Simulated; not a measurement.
# Charge state −1 of V_F (site 2) in SnF4 (I4/mmm)

Wanted: the geometry of V_F (site 2) at charge −1 in SnF4 (I4/mmm), and the states that it brings. We take a cell of 40 host atoms with 1 F taken out.

Program: an electronic-structure code. Level of theory: plane-wave PAW DFT, LDA and PBE0 form with 0.391 exact exchange; relaxation and single points of a defect supercell at fixed charge in a uniform background. Results are calculated unless marked as measured.

### 1. Starting point

The cell holds 39 atoms: 8 Sn and 31 F. Its edges and angles: a = 9.486 Å, b = 9.486 Å, c = 9.486 Å, α = 129.6°, β = 129.6°, γ = 74.1°. It derives from SnF4 (space group I4/mmm). Nearest the centre at fractional (0.250, 0.500, 0.250): Sn35 at 2.02 Å, Sn11 at 2.02 Å, F39 at 2.76 Å, F7 at 2.76 Å, F21 at 2.76 Å, F14 at 2.76 Å, F16 at 2.78 Å, F5 at 2.78 Å. The cell carries charge −1.

Coordinates:

```xyz
39
Lattice="-4.0413 4.0413 7.5705 4.0413 -4.0413 7.5705 4.0413 4.0413 -7.5705" Properties=species:S:1:pos:R:3 pbc="T T T"
Sn    0.0000    0.0000    0.0000
F     0.0000    0.0000    5.6882
F     0.0000    2.0207    0.0000
F     2.0207    0.0000    0.0000
F     0.0000    0.0000    1.8823
Sn    2.0207    2.0207   -3.7853
F     2.0207    2.0207    1.9029
F     2.0207    4.0413   -3.7853
F     4.0413    2.0207   -3.7853
F     2.0207    2.0207   -1.9029
Sn    2.0207   -2.0207    3.7853
F     2.0207   -2.0207    9.4735
F     4.0413   -2.0207    3.7853
F     2.0207   -2.0207    5.6676
Sn    4.0413    0.0000    0.0000
F     4.0413    0.0000    5.6882
F     4.0413    2.0207    0.0000
F     6.0620    0.0000    0.0000
F     4.0413    0.0000    1.8823
Sn   -2.0207    2.0207    3.7853
F    -2.0207    2.0207    9.4735
F    -2.0207    4.0413    3.7853
F     0.0000    2.0207    3.7853
F    -2.0207    2.0207    5.6676
Sn    0.0000    4.0413    0.0000
F     0.0000    4.0413    5.6882
F     0.0000    6.0620    0.0000
F     2.0207    4.0413    0.0000
F     0.0000    4.0413    1.8823
Sn    0.0000    0.0000    7.5705
F     0.0000    0.0000   13.2587
F     0.0000    2.0207    7.5705
F     2.0207    0.0000    7.5705
F     0.0000    0.0000    9.4529
Sn    2.0207    2.0207    3.7853
F     2.0207    2.0207    9.4735
F     2.0207    4.0413    3.7853
F     4.0413    2.0207    3.7853
F     2.0207    2.0207    5.6676
```

Known beforehand: the electronic dielectric constant, 2.56, and the static one, (12.48, 12.48, 4.33), computed on the host (DFPT, PBEsol).

The cell's shortest repeat is 8.1 Å.

### 2. The atoms on their starting sites, LDA

The cell holds 1 electron more than the neutral one, with a uniform background that keeps it neutral on the whole.

qm1.ideal/input.yaml

```yaml
crystal:
  lattice:
    - [-2.02066583, 2.02066583, 3.78527086]
    - [2.02066583, -2.02066583, 3.78527086]
    - [2.02066583, 2.02066583, -3.78527086]
  atoms:
    - { symbol: Sn, position: [0.0, 0.0, 0.0] }
    - { symbol: F, position: [0.75136, 0.75136, 0.0] }
    - { symbol: F, position: [0.5, 0.0, 0.5] }
    - { symbol: F, position: [0.0, 0.5, 0.5] }
    - { symbol: F, position: [0.24864, 0.24864, 0.0] }
  supercell: [2, 2, 2]
  defects: [{ vacancy: 12 }]
total_charge: -1
basis:
  ecutwfc: 420
  xc_grid: 2
hamiltonian:
  xc: lda
kpoints:
  mp_grid: { grid: [1, 1, 1] }
scf:
  occupations: { method: fermi_dirac, width: 0.01 }
  max_iter: 60
output:
  forces: true
  charged_corrections:
    epsilon: 2.56
    static_epsilon: [12.48, 12.48, 4.33]
    defect_position: [0.25, 0.5, 0.25]
  eigenvalues: true
checkpoint:
  write: "../qm1.ideal.run"
  compress: false
  write_wavefunctions: false
  write_every: 100000
```

The run is started by

```console
dft run input.yaml --threads 4 --pin off --max-ram 9420MiB --backend cpu --events-out ev --progress --plain --runs-dir out
```

Numbers of over 12 decimals in the logs are rounded to 6 here.

Output:

```text
[... repeated set-up lines and file paths are left out, and long positions are rounded to six places ...]
Engine: dft, aarch64-unknown-linux-gnu
Pseudopotentials: kind: paw
Pseudopotential: Sn, paw, valence charge 14, recommended cutoff 420 eV (normal), Sn.paw
Pseudopotential: F, paw, valence charge 7, recommended cutoff 420 eV (normal), F.paw
Functional definition: SPW92
  exchange = slater_x
  correlation = pw_c
Crystal: 39 atoms, lattice volume = 494.579 Å³
Basis set: ecut = 420 eV, 9669 PW (Γ), exchange–correlation on 128×128×128 points (8 copies of the dense FFT grid, shifted against one another)
Bands: 204, of which v1, the nominal top of the filled ones, is band 165 counted from 1 (164 counted from 0)
Symmetry: 8 space group operations
Space group: Immm (ITA 71), of the structure as read, at distance tolerance 7.9e-5 Å
k-points: 1
Non-local potential: Sn, projectors of the file, l = 0: 2, l = 1: 2, l = 2: 2, l = 3: 2
Non-local potential: F, projectors of the file, l = 0: 2, l = 1: 2, l = 2: 1
PAW form: soft (Blöchl's): semilocal exchange-correlation on the pseudo side does not see the compensation charge
PAW frozen core: Sn, regenerated for the run's functional, and the local potential with it (the file was generated under x = pbe(κ = 0.804, μ = 0.219515), c = pbe(β = 0.066725))
PAW frozen core: F, regenerated for the run's functional, and the local potential with it (the file was generated under x = pbe(κ = 0.804, μ = 0.219515), c = pbe(β = 0.066725))
PAW one-centre angular grid: Sn, 590 points (default); XC on 64 Gauss nodes
PAW one-centre angular grid: F, 110 points (default); XC on 64 Gauss nodes
Initial density: superposition of atomic densities (neutral atoms scaled as one to the charged cell's electrons: chi_scale 0, normalization atom), corrected by the library's trained network
Initial wavefunctions: pseudopotential atomic-orbital guess
Functional: x = slater, c = lda
SCF iter   1: F=—  HF=-71641.559360 eV  |F-HF|=—  |Δ(HF+E_count)|=         —  Δρ=3.27e-2  dr2=4.45e0  ethr=1.77e-3  ⟨swp⟩=5.0  Hψ=806  notcnv=0  defer=19
preconditioner: auto → Resta (q_TF=auto, 2.550 Å⁻¹)  ε∞=3.3  [insulator: Δε(μ)=1.853 eV  Ē_g=19.960 eV  σ=0.010 eV  W_gap=1.00  n_scr=130 (ndim 8)  ℏωp=30.3 eV  f_vac=0.081  D(μ)=0.00/eV (n_scr^D=0)  ε∞_Penn≈3.3]
SCF iter   2: F=—  HF=-71640.273737 eV  |F-HF|=—  |Δ(HF+E_count)|=    1.29e0  Δρ=8.83e-3  dr2=2.22e-1  ethr=1.35e-3  ⟨swp⟩=2.0  Hψ=309  notcnv=0  defer=34
SCF iter   3: F=—  HF=-71640.206095 eV  |F-HF|=—  |Δ(HF+E_count)|=   6.76e-2  Δρ=3.50e-3  dr2=4.83e-2  ethr=6.73e-5  ⟨swp⟩=2.0  Hψ=336  notcnv=0  defer=21
automatic band count: iteration 3 solves 191 bands in place of 204: the levels show a gap, and the empty bands left out lie too high to hold charge; the band table lists the bands solved (type scf.n_extra_bands for more)
SCF iter   4: F=—  HF=-71640.189101 eV  |F-HF|=—  |Δ(HF+E_count)|=   1.70e-2  Δρ=1.07e-3  dr2=3.54e-3  ethr=1.46e-5  ⟨swp⟩=2.0  Hψ=293  notcnv=0  defer=21
SCF iter   5: F=—  HF=-71640.188605 eV  |F-HF|=—  |Δ(HF+E_count)|=   4.97e-4  Δρ=6.08e-4  dr2=1.26e-3  ethr=1.07e-6  ⟨swp⟩=2.0  Hψ=332  notcnv=0  defer=21
SCF iter   6: F=—  HF=-71640.188350 eV  |F-HF|=—  |Δ(HF+E_count)|=   2.55e-4  Δρ=1.37e-4  dr2=7.28e-5  ethr=3.81e-7  ⟨swp⟩=2.0  Hψ=320  notcnv=0  defer=21
SCF iter   7: F=—  HF=-71640.189195 eV  |F-HF|=—  |Δ(HF+E_count)|=   8.45e-4  Δρ=4.87e-5  dr2=8.45e-6  ethr=2.21e-8  ⟨swp⟩=2.0  Hψ=318  notcnv=0  defer=21
SCF iter   8: F=—  HF=-71640.189195 eV  |F-HF|=—  |Δ(HF+E_count)|=   2.95e-7  Δρ=2.49e-5  dr2=2.09e-6  ethr=2.56e-9  ⟨swp⟩=3.0  Hψ=329  notcnv=0  defer=21
SCF iter   9: F=—  HF=-71640.189194 eV  |F-HF|=—  |Δ(HF+E_count)|=   3.13e-7  Δρ=4.68e-6  dr2=1.03e-7  ethr=6.34e-10  ⟨swp⟩=2.0  Hψ=315  notcnv=0  defer=21
SCF iter  10: F=-71640.189194 eV  HF=-71640.189194 eV  |F-HF|=7.89e-9  |Δ(HF+E_count)|=   4.79e-8  Δρ=2.37e-6  dr2=2.36e-8  ethr=3.03e-11  ⟨swp⟩=11.0  Hψ=801  notcnv=0
SCF 1 converged in 10 iterations: F = -71640.189194 eV  dr2 = 2.36e-8
  greatest PAW one-centre occupation: 0.998 electrons in one spin orbital (limit 2), on the Sn atom at site 19 (counted from 0), in its partial waves of l = 2
SCF converged after 10 iterations
Free energy (F): -71640.189194 eV
Harris-Foulkes:  -71640.189194 eV  (|F-HF|=7.89e-9)
Internal energy: -71640.189194 eV  (E = F + TS)
E sigma→0 (E₀):  -71640.189194 eV
Fermi energy:    6.307877 eV
--- Per-component energies (eV) ---
  E_band       = -2263.023748
  E_kinetic    = 7889.586315
  E_local      = -26243.639936  (includes V_loc(G=0)·N_el)
  E_nonlocal   = 2154.725751
  E_hartree    = 11443.519837
  E_xc         = -5419.554701
  E_vxc        = -3887.016549  (∫ρ·V_xc dr)
  E_paw        = -37867.296946  (= ΣΔE_a)
  E_vpaw       = -5063.788430  (= ΣTr[D̂ρ^β])
  E_aug_tail   = 0.062533  (compensation charges beyond the density's cutoff)
  E_ewald      = -23604.502036
  E_core_change = 6.909989  (= ΣΔE_core)
  E_smearing   = -0.000000  (= −TS)
  E_closure    = 0.000000  (closes the sum)
  E_deformation_potential = -12.789783  (in the stress; not in F)
  Σ components = -71640.189194   (vs F -71640.189194, Δ=0.00e0)
--- Forces (eV/Å), atoms counted from 1 ---
  atom   1  Sn    -0.04460327     0.00000000    -0.12906405
  atom   2  F      0.17046187     0.00000000    -0.58087185
  [... 2 atoms left out ...]
  atom   5  F      0.17046187     0.00000000     0.58087185
  [... 1 atom left out ...]
  atom   7  F      0.00000000    -0.04390562    -1.04215612
  [... 3 atoms left out ...]
  atom  11  Sn     0.00000000     0.39563615     0.00000000
  [... 2 atoms left out ...]
  atom  14  F      0.00000000     0.04390562     1.04215612
  [... 1 atom left out ...]
  atom  16  F     -0.17046187     0.00000000    -0.58087185
  [... 2 atoms left out ...]
  atom  19  F     -0.17046187     0.00000000     0.58087185
  [... 1 atom left out ...]
  atom  21  F      0.00000000     0.04390562    -1.04215612
  [... 13 atoms left out ...]
  atom  35  Sn     0.00000000    -0.39563615     0.00000000
  [... 3 atoms left out ...]
  atom  39  F      0.00000000    -0.04390562     1.04215612
  max |Σ_I F_I| component: 2.22e-16 eV/Å
--- Charged-cell corrections in eV (Makov–Payne, q = -1.000 e, ε = 2.560 of the electrons, [12.480, 12.480, 4.330] with the ions) ---
  F (periodic)     = -71640.189194  (uncorrected; the corrections below are reported, never added to it)
  E_corr1          = +1.023071  (monopole, q²α_M/2εL)
  F Makov-Payne    = n/a  (the rows are of the electrons' constant alone; dft place-levels tells what screens the charge)
  no potential alignment in this run, which stands beside a crystal: run the host's input off dft write-host-input, and read the two finished runs by dft place-levels (neither reads a slab, a wire or a sheet, whose cell leaves a vacuum)
--- Band table (eV) ---
  k-point 0: bands = ["-19.2443", "-19.1932", "-19.1907", "-19.1650", [... 183 left out ...] "14.6062", "14.7466", "14.8962", "14.8972"]
```

Elapsed: 3.4 s, on 4 threads of Arm Neoverse V1, shared host; peak memory 0.61 GiB.

(Continued in part 2 of 3.)

[Logs are printed without paths, hosts, clocks, repeated set-up lines and the standing remarks that a program may print on its own settings, such as how far it seeks lower states.]

[Hosts, paths, dates, database ids (printed as entryN), source tags and the programs' standing remarks are cut or masked in the printed files.]

[A defect's name tells the site on which it was built; relaxed atoms can leave that site.]

[For some hosts the program warned that the k-mesh of the response run may be too coarse for force constants and the static dielectric constant; such warnings are not shown here.]
